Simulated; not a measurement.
**SiC (F-43m): Nb_Si, q = +1**

How does the lattice of SiC (F-43m) respond to Nb_Si at charge +1, and which states lie at the filling edge? The model is a cell of 54 host atoms with 1 Si taken out and 1 Nb put in.

Calculated with an electronic-structure code; plane-wave PAW DFT, r2SCAN; relaxation and single points of a defect supercell at fixed charge in a uniform background.

## 1. The structure

The cell holds 54 atoms: 26 Si, 27 C and 1 Nb. Its edges and angles: a = 9.242 Å, b = 9.242 Å, c = 9.242 Å, α = 60.0°, β = 60.0°, γ = 60.0°. It derives from SiC (space group F-43m). Nearest the centre at fractional (0.333, 0.667, 0.667): Nb35 at 0.00 Å, C30 at 1.89 Å, C34 at 1.89 Å, C36 at 1.89 Å, C18 at 1.89 Å, Si25 at 3.08 Å, Si23 at 3.08 Å, Si13 at 3.08 Å. The cell carries charge +1.

As a file:

```xyz
54
Lattice="0.0000 6.5349 6.5349 6.5349 0.0000 6.5349 6.5349 6.5349 0.0000" Properties=species:S:1:pos:R:3 pbc="T T T"
Si    0.0000    0.0000    0.0000
C     1.0891    1.0891    1.0891
Si    2.1783    2.1783    0.0000
C     3.2674    3.2674    1.0891
Si    4.3566    4.3566    0.0000
C     5.4457    5.4457    1.0891
Si    2.1783    0.0000    2.1783
C     3.2674    1.0891    3.2674
Si    4.3566    2.1783    2.1783
C     5.4457    3.2674    3.2674
Si    6.5349    4.3566    2.1783
C     7.6240    5.4457    3.2674
Si    4.3566    0.0000    4.3566
C     5.4457    1.0891    5.4457
Si    6.5349    2.1783    4.3566
C     7.6240    3.2674    5.4457
Si    8.7132    4.3566    4.3566
C     9.8023    5.4457    5.4457
Si    0.0000    2.1783    2.1783
C     1.0891    3.2674    3.2674
Si    2.1783    4.3566    2.1783
C     3.2674    5.4457    3.2674
Si    4.3566    6.5349    2.1783
C     5.4457    7.6240    3.2674
Si    2.1783    2.1783    4.3566
C     3.2674    3.2674    5.4457
Si    4.3566    4.3566    4.3566
C     5.4457    5.4457    5.4457
Si    6.5349    6.5349    4.3566
C     7.6240    7.6240    5.4457
Si    4.3566    2.1783    6.5349
C     5.4457    3.2674    7.6240
Si    6.5349    4.3566    6.5349
C     7.6240    5.4457    7.6240
Nb    8.7132    6.5349    6.5349
C     9.8023    7.6240    7.6240
Si    0.0000    4.3566    4.3566
C     1.0891    5.4457    5.4457
Si    2.1783    6.5349    4.3566
C     3.2674    7.6240    5.4457
Si    4.3566    8.7132    4.3566
C     5.4457    9.8023    5.4457
Si    2.1783    4.3566    6.5349
C     3.2674    5.4457    7.6240
Si    4.3566    6.5349    6.5349
C     5.4457    7.6240    7.6240
Si    6.5349    8.7132    6.5349
C     7.6240    9.8023    7.6240
Si    4.3566    4.3566    8.7132
C     5.4457    5.4457    9.8023
Si    6.5349    6.5349    8.7132
C     7.6240    7.6240    9.8023
Si    8.7132    8.7132    8.7132
C     9.8023    9.8023    9.8023
```

Screening for the image-charge correction: ε∞ = 7.06, ε0 = 10.43, computed on the host (DFPT, PBEsol, on the r2SCAN cell), and a cell off the functional's own equilibrium shifts the ionic part.

The cell's shortest repeat is 9.2 Å.

## 2. Relaxing the atoms, r2SCAN

Random displacements of about 0.05 Å break the site symmetry at the start, so that the relaxation can reach a distorted minimum if there is one. Forces are taken on a 2×2×2 shifted mesh. The cell holds 1 electron fewer than the neutral one, with a uniform background that keeps it neutral on the whole.

File qp1.relax/input.yaml:

```yaml
crystal:
  lattice:
    - [0.0, 2.17829624, 2.17829624]
    - [2.17829624, 0.0, 2.17829624]
    - [2.17829624, 2.17829624, 0.0]
  atoms:
    - { symbol: Si, position: [0.0, 0.0, 0.0] }
    - { symbol: C, position: [0.25, 0.25, 0.25] }
  supercell: [3, 3, 3]
  defects: [{ substitution: { at: 34, symbol: Nb } }]
total_charge: 1
basis:
  ecutwfc: 500
  xc_grid: 2
hamiltonian:
  xc: r2scan
  pseudopotentials: { kind: paw, paw: { folder: soft_1 } }
kpoints:
  mp_grid: { grid: [2, 2, 2], shift: [0.5, 0.5, 0.5] }
scf:
  occupations: { method: fixed }
  max_iter: 80
output:
  forces: true
  charged_corrections: { epsilon: 7.06, static_epsilon: 10.43 }
relax:
  f_tol: 0.02
  max_steps: 80
  random_displacement: { amplitude: 0.05, seed: 215 }
checkpoint:
  write: "../qp1.relax.run"
  compress: false
  write_wavefunctions: true
  write_every: 100000
```

Command:

```sh
$ dft run input.yaml --threads 4 --pin off --max-ram 7536MiB --backend cpu --events-out ev --progress --plain --runs-dir out
```

Numbers of over 12 decimals in the logs are rounded to 6 here.

The program printed:

```text
[... repeated set-up lines and file paths are left out, and long positions are rounded to six places ...]
Engine: dft, aarch64-unknown-linux-gnu
Pseudopotentials: kind: paw
Pseudopotential: Si, paw, valence charge 4, recommended cutoff 500 eV (meta_gga), soft_1/Si.paw
Pseudopotential: C, paw, valence charge 4, recommended cutoff 500 eV (meta_gga), soft_1/C.paw
Pseudopotential: Nb, paw, valence charge 13, recommended cutoff 500 eV (meta_gga), soft_1/Nb.paw
Functional definition: r2SCAN
  parameter k0 = 0.174
  parameter k1 = 0.065
  parameter a1 = 4.9479
  exchange = r2scan_x(k0 = k0, k1 = k1, a1 = a1)
  correlation = r2scan_c
Crystal: 54 atoms, lattice volume = 558.142 Å³
Basis set: ecut = 500 eV, 14163 PW (Γ), exchange–correlation on 144×144×144 points (8 copies of the dense FFT grid, shifted against one another)
Bands: 166, of which v1, the nominal top of the filled ones, is band 112 counted from 1 (111 counted from 0)
Symmetry: 1 space group operations
k-points: 4 of 8 (time reversal used)
Non-local potential: Si, projectors of the file, l = 0: 2, l = 1: 2, l = 2: 1
Non-local potential: C, projectors of the file, l = 0: 2, l = 1: 2, l = 2: 1
Non-local potential: Nb, projectors of the file, l = 0: 3, l = 1: 2, l = 2: 2, l = 3: 1
PAW form: soft (Blöchl's): semilocal exchange-correlation on the pseudo side does not see the compensation charge
PAW frozen core: Si, regenerated for the run's functional (the file was generated under x = pbe(κ = 0.804, μ = 0.219515), c = pbe(β = 0.066725))
PAW frozen core: C, regenerated for the run's functional (the file was generated under x = pbe(κ = 0.804, μ = 0.219515), c = pbe(β = 0.066725))
PAW frozen core: Nb, regenerated for the run's functional (the file was generated under x = pbe(κ = 0.804, μ = 0.219515), c = pbe(β = 0.066725))
PAW one-centre angular grid: Si, 302 points (default); XC on 160 Gauss nodes
PAW one-centre angular grid: C, 302 points (default); XC on 219 of its mesh's 2255 points in the sphere
PAW one-centre angular grid: Nb, 590 points (default); XC on 160 Gauss nodes
Initial density: superposition of atomic densities (chi_scale 0.1, normalization cell, long waves kept (reshape's long-wave potential 0.14 eV rms))
Initial wavefunctions: pseudopotential atomic-orbital guess
Functional: x = r2scan, c = r2scan; τ floored in thin density (d = 2e-4 eV/Å³)
SCF iter   1: F=—  HF=-28028.680308 eV  |F-HF|=—  |Δ(HF+E_count)|=         —  Δρ=1.38e-1  dr2=1.31e2  dr2_τ=1.46e1  ethr=3.10e-3  ⟨swp⟩=5.0  Hψ=2304  notcnv=0  defer=205
preconditioner: auto → Resta (q_TF=auto, 2.343 Å⁻¹)  ε∞=4.0  [insulator: Δε(μ)=3.022 eV  Ē_g=13.327 eV  n_scr=112 (ndim 8)  ℏωp=23.1 eV  f_vac=0.000  ε∞_Penn≈4.0]
SCF iter   2: F=—  HF=-27995.555110 eV  |F-HF|=—  |Δ(HF+E_count)|=    3.31e1  Δρ=5.05e-2  dr2=1.42e1  dr2_τ=1.67e0  ethr=3.10e-3  ⟨swp⟩=4.0  Hψ=1665  notcnv=0  defer=204
SCF iter   3: F=—  HF=-27996.048610 eV  |F-HF|=—  |Δ(HF+E_count)|=   4.93e-1  Δρ=2.00e-2  dr2=1.68e0  dr2_τ=1.38e-1  ethr=3.10e-3  ⟨swp⟩=3.2  Hψ=925  notcnv=0  defer=205
SCF iter   4: F=—  HF=-27996.319020 eV  |F-HF|=—  |Δ(HF+E_count)|=   2.70e-1  Δρ=6.59e-3  dr2=3.47e-1  dr2_τ=5.91e-2  ethr=7.49e-4  ⟨swp⟩=3.2  Hψ=979  notcnv=0  defer=208
SCF iter   5: F=—  HF=-27996.295635 eV  |F-HF|=—  |Δ(HF+E_count)|=   2.34e-2  Δρ=1.08e-3  dr2=4.10e-3  dr2_τ=5.25e-4  ethr=1.55e-4  ⟨swp⟩=4.0  Hψ=944  notcnv=0  defer=208
SCF iter   6: F=—  HF=-27996.297160 eV  |F-HF|=—  |Δ(HF+E_count)|=   1.52e-3  Δρ=3.08e-4  dr2=5.39e-4  dr2_τ=5.71e-5  ethr=1.83e-6  ⟨swp⟩=2.0  Hψ=996  notcnv=0  defer=208
SCF iter   7: F=—  HF=-27996.297274 eV  |F-HF|=—  |Δ(HF+E_count)|=   1.14e-4  Δρ=6.65e-5  dr2=2.09e-5  dr2_τ=2.47e-6  ethr=2.41e-7  ⟨swp⟩=2.0  Hψ=912  notcnv=0  defer=208
SCF iter   8: F=-27996.297278 eV  HF=-27996.297278 eV  |F-HF|=1.25e-7  |Δ(HF+E_count)|=   4.25e-6  Δρ=1.41e-5  dr2=9.57e-7  dr2_τ=1.32e-7  ethr=4.46e-9  ⟨swp⟩=4.5  Hψ=1946  notcnv=0
SCF 1 converged in 8 iterations: F = -27996.297278 eV  dr2 = 9.57e-7
  greatest PAW one-centre occupation: 1.001 electrons in one spin orbital (limit 2), on the Nb atom at site 34 (counted from 0), in its partial waves of l = 0
relax step   1: F+E_penalty+E_count = -27996.29727802 eV  Δ(F+E_penalty+E_count) = +0.000e0 eV  max|allowed force component| = 3.109e0 eV/Å  Δτ_max = 0.0000 Å  (8 SCF iters, dr2 threshold 1.00e-5 eV, accepted)
[... the SCF cycles and remarks between the steps are left out from here to the last step ...]
relax step   2: F+E_penalty+E_count = -27998.38369282 eV  Δ(F+E_penalty+E_count) = -2.086e0 eV  max|allowed force component| = 1.341e0 eV/Å  Δτ_max = 0.1134 Å  (6 SCF iters, dr2 threshold 1.00e-4 eV, accepted)
relax step   3: F+E_penalty+E_count = -27998.83814905 eV  Δ(F+E_penalty+E_count) = -4.545e-1 eV  max|allowed force component| = 3.697e-2 eV/Å  Δτ_max = 0.0385 Å  (5 SCF iters, dr2 threshold 1.00e-4 eV, accepted)
relax step   4: F+E_penalty+E_count = -27998.83815480 eV  Δ(F+E_penalty+E_count) = -5.745e-6 eV  max|allowed force component| = 3.705e-2 eV/Å  Δτ_max = 0.0000 Å  (4 SCF iters, accepted)
SCF iter   1: F=—  HF=-27998.838737 eV  |F-HF|=—  |Δ(HF+E_count)|=         —  Δρ=1.82e-4  dr2=1.92e-4  dr2_τ=2.70e-4  ethr=1.62e-6  ⟨swp⟩=5.2  Hψ=1247  notcnv=0  defer=208
SCF iter   2: F=—  HF=-27998.838795 eV  |F-HF|=—  |Δ(HF+E_count)|=   5.83e-5  Δρ=9.69e-5  dr2=4.77e-5  dr2_τ=1.13e-6  ethr=8.56e-8  ⟨swp⟩=2.0  Hψ=1132  notcnv=0  defer=208
SCF iter   3: F=—  HF=-27998.838536 eV  |F-HF|=—  |Δ(HF+E_count)|=   2.59e-4  Δρ=2.11e-5  dr2=3.49e-6  dr2_τ=5.36e-7  ethr=2.13e-8  ⟨swp⟩=2.0  Hψ=826  notcnv=0  defer=196
SCF iter   4: F=—  HF=-27998.838536 eV  |F-HF|=—  |Δ(HF+E_count)|=   2.45e-8  Δρ=8.53e-6  dr2=5.55e-7  dr2_τ=7.66e-8  ethr=1.56e-9  ⟨swp⟩=2.0  Hψ=924  notcnv=0  defer=196
SCF iter   5: F=-27998.838536 eV  HF=-27998.838536 eV  |F-HF|=2.18e-11  |Δ(HF+E_count)|=   1.30e-8  Δρ=2.80e-6  dr2=4.43e-8  dr2_τ=6.14e-9  ethr=4.46e-11  ⟨swp⟩=5.0  Hψ=2176  notcnv=0
SCF 5 converged in 5 iterations: F = -27998.838536 eV  dr2 = 4.43e-8
relax step   5: F+E_penalty+E_count = -27998.83853645 eV  Δ(F+E_penalty+E_count) = -3.817e-4 eV  max|allowed force component| = 6.944e-3 eV/Å  Δτ_max = 0.0017 Å  (5 SCF iters, accepted)
NSCF: frozen V_eff on 4 k-points
the band table was solved once a step of the walk had ended and its energy, with any forces and stress, was formed, with the checks that follow a solve (3890 applications of the Hamiltonian). They found nothing against the state; [...]
iter 1 solved again at ethr=1.98e-11 eV; its pass at ethr=3.10e-3 eV (dr2=4.43e-8 eV) is discarded
SCF iter   1: F=—  HF=-27998.838536 eV  |F-HF|=—  |Δ(HF+E_count)|=         —  Δρ=2.80e-6  dr2=4.43e-8  dr2_τ=6.14e-9  ethr=1.98e-11  ⟨swp⟩=1.0  Hψ=1844  notcnv=0
SCF iter   2: F=-27998.838536 eV  HF=-27998.838536 eV  |F-HF|=5.03e-9  |Δ(HF+E_count)|=   6.35e-9  Δρ=1.60e-6  dr2=1.27e-8  dr2_τ=5.98e-10  ethr=1.98e-11  ⟨swp⟩=4.0  Hψ=1602  notcnv=0
SCF 6 converged in 2 iterations: F = -27998.838536 eV  dr2 = 1.27e-8
NSCF: frozen V_eff on 4 k-points
the band table was solved once a step of the walk had ended and its energy, with any forces and stress, was formed, with the checks that follow a solve (2509 applications of the Hamiltonian). They found nothing against the state; [...]
SCF converged after 2 iterations
Free energy (F): -27998.838536 eV
Harris-Foulkes:  -27998.838536 eV  (|F-HF|=5.03e-9)
Internal energy: -27998.838536 eV  (E = F + TS)
E sigma→0 (E₀):  -27998.838536 eV
Fermi energy:    9.543340 eV
--- Per-component energies (eV) ---
  E_band       = 548.847059
  E_kinetic    = 3938.136665
  E_local      = -3746.494895  (includes V_loc(G=0)·N_el)
  E_nonlocal   = 1259.354216
  E_hartree    = 1325.945990
  E_xc         = -2838.369481
  E_vxc        = -3341.150428  (∫ρ·V_xc dr)
  E_paw        = -19319.012144  (= ΣΔE_a)
  E_vpaw       = -371.818546  (= ΣTr[D̂ρ^β])
  E_aug_tail   = 0.000396  (compensation charges beyond the density's cutoff)
  E_vtau       = 158.927399  (kinetic-family band-sum trace: ∫τ·v_τ [+ j·A + Jᵃ·Aᵃ] dr)
  E_ewald      = -8615.550699
  E_core_change = -2.848586  (= ΣΔE_core)
  E_smearing   = -0.000000  (= −TS)
  E_closure    = 0.000000  (closes the sum)
  E_deformation_potential = 18.470012  (in the stress; not in F)
  Σ components = -27998.838536   (vs F -27998.838536, Δ=0.00e0)
--- Forces (eV/Å), atoms counted from 1 ---
  atom   1  Si     0.00334577    -0.00187743    -0.00337980
  atom   2  C      0.00112441    -0.00196706    -0.00110308
  [... 2 atoms left out ...]
  atom   5  Si    -0.00256455     0.00329174    -0.00413835
  [... 7 atoms left out ...]
  atom  13  Si    -0.00414849    -0.00702412     0.00212758
  [... 4 atoms left out ...]
  atom  18  C      0.00022464     0.00085455    -0.00043844
  [... 4 atoms left out ...]
  atom  23  Si    -0.00340327     0.00100247    -0.00316407
  [... 6 atoms left out ...]
  atom  30  C      0.00576614    -0.00547286     0.00090600
  atom  31  Si    -0.00377786    -0.00331272     0.00097968
  [... 2 atoms left out ...]
  atom  34  C     -0.00010870    -0.00180320    -0.00058321
  atom  35  Nb    -0.00423108     0.00354243    -0.00356219
  atom  36  C      0.00305708    -0.00068198     0.00221204
  [... 16 atoms left out ...]
  atom  53  Si     0.00006212    -0.00359688    -0.00078833
  [... 1 atom left out ...]
  max |Σ_I F_I| component: 4.32e-3 eV/Å
--- Charged-cell corrections in eV (Makov–Payne, q = +1.000 e, ε = 10.430) ---
  F (periodic)     = -27998.838536  (uncorrected; the corrections below are reported, never added to it)
  E_corr1          = +0.242156  (monopole, q²α_M/2εL)
  F Makov-Payne    = -27998.596380  (F + E_corr1; no measured alignment; for a localised charge, not one spread in a band: unchecked)
  no potential alignment in this run, which stands beside a crystal: run the host's input off dft write-host-input, and read the two finished runs by dft place-levels (neither reads a slab, a wire or a sheet, whose cell leaves a vacuum)
--- Band table (eV) ---
  k-point 0: bands = ["-46.5874", "-22.1324", "-22.1323", "-22.1297", [... 158 left out ...] "18.2353", "18.4193", "18.4195", "18.6845"]
  k-point 1: bands = ["-46.5874", "-22.1324", "-22.1323", "-22.1297", [... 158 left out ...] "18.2900", "18.3514", "18.4015", "18.4433"]
  [... further k-points left out ...]
--- Relaxed structure (5 steps of the walk, 5 accepted, 0 SCFs on fresh bases) ---
  F+E_penalty+E_count = -27998.83853645 eV   max|allowed force component| = 6.944e-3 eV/Å
  atoms:
    - { symbol: Si, position: [-0.000157, 0.000609, 0.000721] }
    - { symbol: C, position: [0.083554, 0.083603, 0.083742] }
    [... 2 atoms left out ...]
    - { symbol: Si, position: [-0.002717, 0.004957, 0.666140] }
    [... 7 atoms left out ...]
    - { symbol: Si, position: [-0.002722, 0.666026, 0.005086] }
    [... 4 atoms left out ...]
    - { symbol: C, position: [0.066602, 0.755889, 0.756006] }
    [... 4 atoms left out ...]
    - { symbol: Si, position: [0.332648, 0.004995, 0.666217] }
    [... 6 atoms left out ...]
    - { symbol: C, position: [0.422462, 0.400059, 0.755999] }
    - { symbol: Si, position: [0.332635, 0.666098, 0.005120] }
    [... 2 atoms left out ...]
    - { symbol: C, position: [0.422435, 0.755882, 0.400199] }
    - { symbol: Nb, position: [0.333607, 0.667112, 0.667203] }
    - { symbol: C, position: [0.422595, 0.756024, 0.756168] }
    [... 16 atoms left out ...]
    - { symbol: Si, position: [0.671537, 0.666083, 0.666225] }
    [... 1 atom left out ...]
```

It took 2.3 min on 4 threads of Arm Neoverse V1, shared host; peak memory 2.8 GiB.

Relaxation path:

| step | energy less that of the first step (eV) | largest force component (eV/Å) |
| --- | --- | --- |
| 1 | 0.0000 | 3.1087 |
| 2 | -2.0864 | 1.3407 |
| 3 | -2.5409 | 0.0370 |
| 4 | -2.5409 | 0.0370 |
| 5 | -2.5413 | 0.0069 |

The atoms that moved most (Å, from the sites as typed, ahead of the random displacement, the mean shift of all atoms taken out):

| atom | dx | dy | dz | length |
| --- | --- | --- | --- | --- |
| C36 | 0.075 | 0.075 | 0.075 | 0.130 |
| C18 | 0.073 | -0.074 | -0.074 | 0.128 |
| C30 | -0.074 | 0.073 | -0.074 | 0.128 |
| C34 | -0.074 | -0.074 | 0.073 | 0.127 |
| Si31 | 0.025 | 0.025 | -0.011 | 0.037 |
| Si23 | 0.025 | -0.011 | 0.025 | 0.037 |
| Si53 | -0.011 | 0.025 | 0.025 | 0.037 |
| Si13 | 0.024 | 0.012 | -0.025 | 0.037 |

The largest force component ends at 0.0069 eV/Å, within the tolerance of 0.02 eV/Å. The energy fell by 2.54 eV, counted from the randomly displaced start.

Neighbours of Nb35 at the end:

| atom | distance (Å) |
| --- | --- |
| C36 | 2.014 |
| C34 | 2.015 |
| C18 | 2.015 |
| C30 | 2.015 |
| Si23 | 3.114 |
| Si31 | 3.114 |
| Si53 | 3.114 |
| Si5 | 3.115 |
| Si21 | 3.115 |
| Si13 | 3.115 |
| Si25 | 3.116 |
| Si47 | 3.116 |
| Si51 | 3.116 |
| Si17 | 3.118 |
| Si29 | 3.118 |
| Si33 | 3.118 |

[end of part 1 of 2]

[Logs are printed without paths, hosts, clocks, repeated set-up lines and the standing remarks that a program may print on its own settings, such as how far it seeks lower states.]

[Hosts, paths, dates, database ids (printed as entryN), source tags and the programs' standing remarks are cut or masked in the printed files.]

[A defect's name tells the site on which it was built; relaxed atoms can leave that site.]

[For some hosts the program warned that the k-mesh of the response run may be too coarse for force constants and the static dielectric constant; such warnings are not shown here.]
